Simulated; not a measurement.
# MnCoSb: which magnetic order is lowest

Aim: find out whether MnCoSb carries moments, and which collinear order costs least.

Calculated with an electronic-structure code; PBEsol; plane-wave spin-polarised DFT, collinear, default PAW files, self-consistent single point.

Most raw output is cut from this account.

In doubt: warnings of the run leave room for a lower electronic state (steps 4, 5), so energies may not be the lowest and differences between runs may mislead.

## (1) The structure

It takes space group P4/nmm (No. 129, tetragonal). Conventional cell: a = 4.046 Å, b = 4.046 Å, c = 6.012 Å, α = 90.00°, β = 90.00°, γ = 90.00°. Nearest to Mn lie 4 Co at 2.55 Å and 5 Sb at 2.79 to 2.86 Å. Co has 4 Mn at 2.55 Å and 4 Sb at 2.62 Å nearest. Sb has 4 Co at 2.62 Å and 5 Mn at 2.79 to 2.86 Å nearest. Farther neighbours are not listed.

## (2) Run 1 (ferro ++++)

The first start has every moment pointing the same way.

File input.yaml:

```yaml
crystal:
  lattice:
    - [4.045507, 0.0, 0.0]
    - [0.0, 4.045507, 0.0]
    - [0.0, 0.0, 6.012488]
  atoms:
    - { symbol: Mn, position: [0.5, 0.0, 0.258242], spin: 3.5 }
    - { symbol: Mn, position: [0.0, 0.5, 0.741758], spin: 3.5 }
    - { symbol: Co, position: [0.5, 0.5, 0.0], spin: 2.0 }
    - { symbol: Co, position: [0.0, 0.0, 0.0], spin: 2.0 }
    - { symbol: Sb, position: [0.5, 0.0, 0.722285] }
    - { symbol: Sb, position: [0.0, 0.5, 0.277715] }
magnetization:
  spin_polarized: true
kpoints:
  mp_grid: { grid: [12, 12, 8] }
hamiltonian:
  xc: pbesol
scf:
  occupations: { method: fermi_dirac, width: 0.1 }
checkpoint:
  write: ground.run
  compress: false
  write_wavefunctions: false
  write_every: 100000
```

Launch:

```
$ dft run input.yaml --threads 4 --pin off --max-ram 8192MiB --backend cpu --events-out ev --progress --plain --runs-dir out
```

Elapsed: 51 s, on 4 threads of Arm Neoverse V1, shared host; peak memory 1.4 GiB; 3.2 min of CPU time.

Site moment by atom:

```
atom  site moment (μB)
 Mn1              3.40
 Mn2              3.40
 Co3              1.08
 Co4              1.08
 Sb5             -0.03
 Sb6             -0.03
```

The run ends ferromagnetic, with moments up to 3.40 μB.

## (3) Start 2: ferri ++−−

Now an order with opposed moments, at the same cutoff and smearing.

input.yaml, the sections that differ from step 2:

```yaml
crystal:
  lattice:
    - [4.045507, 0.0, 0.0]
    - [0.0, 4.045507, 0.0]
    - [0.0, 0.0, 6.012488]
  atoms:
    - { symbol: Mn, position: [0.5, 0.0, 0.258242], spin: 3.5 }
    - { symbol: Mn, position: [0.0, 0.5, 0.741758], spin: 3.5 }
    - { symbol: Co, position: [0.5, 0.5, 0.0], spin: -2.0 }
    - { symbol: Co, position: [0.0, 0.0, 0.0], spin: -2.0 }
    - { symbol: Sb, position: [0.5, 0.0, 0.722285] }
    - { symbol: Sb, position: [0.0, 0.5, 0.277715] }
# magnetization, kpoints, hamiltonian, scf, checkpoint: as in step 2
```

The job ended after 56 s (4 threads; peak memory 1.4 GiB; 3.6 min of CPU time).

Site moment by atom:

```
atom  site moment (μB)
 Mn1              3.40
 Mn2              3.40
 Co3              1.08
 Co4              1.08
 Sb5             -0.03
 Sb6             -0.03
```

The run ends ferromagnetic, with moments up to 3.40 μB; some typed moments turned over.

## (4) Run 3 (antiferro q=(0,0,1/2) +−−+−+−+)

Wavevectors q are in fractions of the reciprocal vectors of the first cell as typed.

The cell is doubled to 12 atoms to hold this order.

File input.yaml:

```yaml
crystal:
  lattice:
    - [4.045507, 0.0, 0.0]
    - [0.0, 4.045507, 0.0]
    - [0.0, 0.0, 12.024976]
  atoms:
    - { symbol: Mn, position: [0.5, 0.0, 0.129121], spin: 3.5 }
    - { symbol: Mn, position: [0.5, 0.0, 0.629121], spin: -3.5 }
    - { symbol: Mn, position: [0.0, 0.5, 0.370879], spin: -3.5 }
    - { symbol: Mn, position: [0.0, 0.5, 0.870879], spin: 3.5 }
    - { symbol: Co, position: [0.5, 0.5, 0.0], spin: -2.0 }
    - { symbol: Co, position: [0.5, 0.5, 0.5], spin: 2.0 }
    - { symbol: Co, position: [0.0, 0.0, 0.0], spin: -2.0 }
    - { symbol: Co, position: [0.0, 0.0, 0.5], spin: 2.0 }
    - { symbol: Sb, position: [0.5, 0.0, 0.3611425] }
    - { symbol: Sb, position: [0.5, 0.0, 0.8611425] }
    - { symbol: Sb, position: [0.0, 0.5, 0.1388575] }
    - { symbol: Sb, position: [0.0, 0.5, 0.6388575] }
magnetization:
  spin_polarized: true
kpoints:
  mp_grid: { grid: [12, 12, 4] }
hamiltonian:
  xc: pbesol
scf:
  occupations: { method: fermi_dirac, width: 0.1 }
checkpoint:
  write: ground.run
  compress: false
  write_wavefunctions: false
  write_every: 100000
```

Wall time 5.7 min (4 threads); peak memory 3 GiB.

Site moment by atom:

```
atom  site moment (μB)
 Mn1              3.40
 Mn2              3.40
 Mn3              3.40
 Mn4              3.40
 Co5              1.08
 Co6              1.08
 Co7              1.08
 Co8              1.08
 Sb9             -0.03
Sb10             -0.03
Sb11             -0.03
Sb12             -0.03
```

The run ends ferromagnetic, with moments up to 3.40 μB; some typed moments turned over.

## (5) Order 4, typed as antiferro q=(1/2,1/2,0) +−+−+−+−

A self-consistent run from these starting moments shows which magnetic state they lead to.

The cell is doubled to 12 atoms to hold this order.

This run holds the same structure in another cell (a 4.046 → 8.091 Å, b 4.046 → 5.721 Å, c 12.025 → 6.012 Å, γ 90.0 → 45.0°).

File input.yaml:

```yaml
crystal:
  lattice:
    - [8.091014, 0.0, 0.0]
    - [4.045507, 4.045507, 0.0]
    - [0.0, 0.0, 6.012488]
  atoms:
    - { symbol: Mn, position: [0.25, 0.0, 0.258242], spin: 3.5 }
    - { symbol: Mn, position: [0.75, 0.0, 0.258242], spin: -3.5 }
    - { symbol: Mn, position: [0.75, 0.5, 0.741758], spin: 3.5 }
    - { symbol: Mn, position: [0.25, 0.5, 0.741758], spin: -3.5 }
    - { symbol: Co, position: [0.0, 0.5, 0.0], spin: 2.0 }
    - { symbol: Co, position: [0.5, 0.5, 0.0], spin: -2.0 }
    - { symbol: Co, position: [0.0, 0.0, 0.0], spin: 2.0 }
    - { symbol: Co, position: [0.5, 0.0, 0.0], spin: -2.0 }
    - { symbol: Sb, position: [0.25, 0.0, 0.722285] }
    - { symbol: Sb, position: [0.75, 0.0, 0.722285] }
    - { symbol: Sb, position: [0.75, 0.5, 0.277715] }
    - { symbol: Sb, position: [0.25, 0.5, 0.277715] }
magnetization:
  spin_polarized: true
kpoints:
  mp_grid: { grid: [6, 12, 8] }
hamiltonian:
  xc: pbesol
scf:
  occupations: { method: fermi_dirac, width: 0.1 }
checkpoint:
  write: ground.run
  compress: false
  write_wavefunctions: false
  write_every: 100000
```

Run time: 6.2 min. Hardware: 4 threads; peak memory 7 GiB; 24 min of CPU time.

The run ends antiferromagnetic, with moments up to 3.44 μB, 54.6 meV an atom above the first run in free energy.

## (6) The states side by side

Lowest of the starts tried; no proof of the ground state; «order kept» is no where a typed moment turned over or fell under 0.15 μB. Ranking, by row:

```
                     typed order        final state  order kept  energy over the lowest (meV an atom)  energy (meV a magnetic atom)  largest moment (μB)  net moment (μB a cell)  atoms
  antiferro q=(0,0,1/2) +--+-+-+      ferromagnetic          no                                     0                             0                3.404                   18.44     12
                      ferro ++++      ferromagnetic         yes                                     0                             0                3.404                   9.218      6
                      ferri ++--      ferromagnetic          no                                     0                             0                3.404                   9.218      6
antiferro q=(1/2,1/2,0) +-+-+-+-  antiferromagnetic         yes                                 54.58                         81.88                3.441                       0     12
```

## (7) Results

* lowest state found: ferromagnetic (typed antiferro q=(0,0,1/2) +−−+−+−+)
* largest site moment in that state: 3.40 μB
* net moment a cell in that state: 18.4 μB
* next state: antiferromagnetic, 81.9 meV a magnetic atom higher

Of the runs that finished, the ferromagnetic state from the start «antiferro q=(0,0,1/2) +−−+−+−+» lies lowest, with moments up to 3.40 μB, 82 meV a magnetic atom below the next, an antiferromagnetic state. 2 of 4 starts lost or turned typed moments, so their energies belong to the state reached, not the one typed.

What this leaves open: Only free energies at a smearing of 0.1 eV are compared; with states at the Fermi level the differences shift at zero width. Only 2 distinct end states were reached, which is no proof of the ground state: further patterns and wavevectors are not in the ranking. The cell is a computed entry of a database, at its computed volume; whether it is the phase that this substance takes at low temperature was not checked, so the results belong to this structure alone.

[Logs and program files are shortened in this print: banners, set-up blocks, solver, clock and traceback lines can be left out without a mark of their own.]

[Logs are printed without paths, hosts, clocks, repeated set-up lines and the standing remarks that a program may print on its own settings, such as how far it seeks lower states.]

[Hosts, paths, dates, database ids (printed as entryN), source tags and the programs' standing remarks are cut or masked in the printed files.]

[Where a cell is said to come from a database of computed structures, the database is the Materials Project.]
